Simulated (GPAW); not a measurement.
Consider MgTi2O4 (Imm2).

```cif
data_structure
_symmetry_space_group_name_H-M 'P 1'
_symmetry_Int_Tables_number 1
_cell_length_a 5.4307
_cell_length_b 5.4307
_cell_length_c 5.4307
_cell_angle_alpha 137.925
_cell_angle_beta 134.310
_cell_angle_gamma 63.844
_cell_volume 75.79
loop_
_atom_site_label
_atom_site_type_symbol
_atom_site_fract_x
_atom_site_fract_y
_atom_site_fract_z
_atom_site_occupancy
Ti1 Ti 0.97975 0.97975 0.00000 1
Ti2 Ti 0.28054 0.78054 0.50000 1
Mg3 Mg 0.70314 0.20314 0.50000 1
O4 O 0.75896 0.75896 0.00000 1
O5 O 0.48811 0.98811 0.50000 1
O6 O 0.21990 0.21990 0.00000 1
O7 O 0.99817 0.49817 0.50000 1
```

Absorber: atom 1, with 2 O at 1.96 Å, 1 O at 2.04 Å, 2 O at 2.11 Å and 1 O at 2.21 Å (distorted octahedral, site symmetry mm2). Method: GPAW, LDA, excited-electron core hole (neutral cell), 28-atom cell with 5.7 Å between holes, 3×3×3 k points, dipole transitions, Gaussian full width 0.94 eV up to 4 eV, rising linearly to 3.5 eV at 25 eV.

**Question.** Where do the maxima of the Ti K edge fall?

Main maxima up to 30 eV above the zero (height): 4.0 eV (0.26), 7.0 eV (0.55), 15.9 eV (2.46) and 27.9 eV (1.33). A K edge sees empty p states. The first eV above the zero hold little dipole weight, as the lowest empty bands are of d character; the main edge, of 4p character, rises through 0.6 near 9 eV above the zero. The total-energy difference is 4970.97 eV. One term is added: -22.68 eV, since the hole is spin-paired here and a spin-polarised one costs that much less in the free atom (computed apart). The photon energy is then 4948.29 eV. The tabulated edge of the element is 4966 eV. The functional leaves an error in such absolute values: in the free atom LDA prices this hole 13.2 eV below PBE (computed apart), and PBE is itself good to a few eV.

The Ti K spectrum (energy from the lowest empty level; intensity scaled to a mean of 1 over the first 20 eV; polarised curves are means over the symmetry-equivalent atoms):

```csv
E (eV),isotropic,ε ∥ x,ε ∥ y,ε ∥ z
-2.0,0.00,0.00,0.00,0.00
-1.5,0.00,0.00,0.00,0.00
-1.0,0.00,0.00,0.00,0.00
-0.5,0.01,0.02,0.00,0.01
0.0,0.03,0.06,0.01,0.04
0.5,0.07,0.05,0.03,0.13
1.0,0.11,0.03,0.09,0.21
1.5,0.14,0.06,0.15,0.20
2.0,0.14,0.13,0.13,0.15
2.5,0.12,0.13,0.12,0.11
3.0,0.12,0.10,0.19,0.09
3.5,0.20,0.20,0.30,0.11
4.0,0.26,0.33,0.33,0.12
4.5,0.20,0.27,0.16,0.16
5.0,0.18,0.22,0.06,0.27
5.5,0.23,0.18,0.14,0.38
6.0,0.33,0.18,0.37,0.45
6.5,0.48,0.21,0.66,0.57
7.0,0.55,0.21,0.84,0.59
7.5,0.50,0.18,0.77,0.56
8.0,0.46,0.18,0.57,0.61
8.5,0.49,0.24,0.52,0.72
9.0,0.59,0.32,0.65,0.80
9.5,0.69,0.36,0.87,0.83
10.0,0.77,0.39,1.05,0.88
10.5,0.88,0.47,1.16,1.01
11.0,1.06,0.69,1.26,1.24
11.5,1.27,1.00,1.33,1.48
12.0,1.39,1.28,1.28,1.61
12.5,1.41,1.42,1.19,1.62
13.0,1.41,1.39,1.20,1.63
13.5,1.48,1.24,1.41,1.80
14.0,1.66,1.06,1.81,2.09
14.5,1.91,0.98,2.35,2.40
15.0,2.19,1.06,2.89,2.61
15.5,2.40,1.27,3.22,2.72
16.0,2.46,1.53,3.17,2.69
16.5,2.38,1.79,2.82,2.55
17.0,2.22,2.00,2.34,2.33
17.5,2.05,2.16,1.92,2.06
18.0,1.87,2.22,1.61,1.78
18.5,1.70,2.18,1.40,1.52
19.0,1.53,2.04,1.25,1.31
19.5,1.38,1.86,1.13,1.15
20.0,1.23,1.65,1.03,1.01
20.5,1.10,1.44,0.96,0.90
21.0,0.99,1.25,0.92,0.81
21.5,0.92,1.09,0.90,0.76
22.0,0.88,0.98,0.90,0.75
22.5,0.87,0.90,0.92,0.79
23.0,0.89,0.86,0.97,0.85
23.5,0.93,0.83,1.03,0.93
24.0,0.99,0.83,1.12,1.02
24.5,1.05,0.85,1.20,1.10
25.0,1.11,0.91,1.27,1.17
25.5,1.18,1.00,1.31,1.22
26.0,1.23,1.13,1.32,1.26
26.5,1.28,1.27,1.29,1.26
27.0,1.31,1.43,1.25,1.24
27.5,1.32,1.56,1.20,1.20
28.0,1.33,1.67,1.15,1.15
28.5,1.32,1.75,1.11,1.11
29.0,1.31,1.79,1.06,1.06
29.5,1.28,1.79,1.03,1.03
30.0,1.25,1.77,0.99,1.00
30.5,1.21,1.72,0.95,0.97
31.0,1.16,1.64,0.92,0.93
31.5,1.11,1.55,0.89,0.88
32.0,1.04,1.46,0.85,0.82
```

The unit cell's mesh shows no gap over 0.35 eV. That is right for a metallic compound; for a small-gap or correlated insulator it would be the fault of the functional or of the assumed magnetic order, and the hole would be screened too well. Quadrupole 1s→3d transitions, which feed the pre-edge, are not in the dipole spectrum. The crystal has 2 inequivalent Ti sites and not all are shown here, while a measurement adds them all. The holes are only 5.7 Å apart, so the shape is probably not converged with cell size; no larger cell was run here. The mesh is coarse (0.38 Å⁻¹ between points), so small maxima may be mesh ripples. Lifetime broadening is put in by hand, and intensities beyond about 20 eV depend on it and on the partial waves. The structure is a computed Materials Project entry and may be a hypothetical form.

Run times and hardware (GPAW, LDA, MgTi2O4, cutoff 500 eV), all on 4 MPI ranks of Arm Neoverse V2, shared host:

| run | atoms | k-mesh | spectrum's k-mesh | empty bands | core hole | wall time |
| --- | --- | --- | --- | --- | --- | --- |
| SCF | 7 | 9×9×9 | – | – | – | 86 s |
| core-level spectrum | 28 | 3×3×3 | 3×3×3 | 223 | XCH | 10 min |

[Banner, clock and machine lines of the logs are left out without a mark of their own.]

[Logs are printed without paths, hosts, clocks, repeated set-up lines and the standing remarks that a program may print on its own settings, such as how far it seeks lower states.]

[Hosts, paths, dates, database ids (printed as entryN), source tags and the programs' standing remarks are cut or masked in the printed files.]

[Lists of maxima count a maximum above −3 eV only where it reaches 4 % of the highest in the window and stands out from its surroundings by 2 % of it (1.5 % where it reaches 55 %); shoulders and weaker maxima are passed over, and of the rest the first, up to two pre-edge ones and the few strongest are named.]
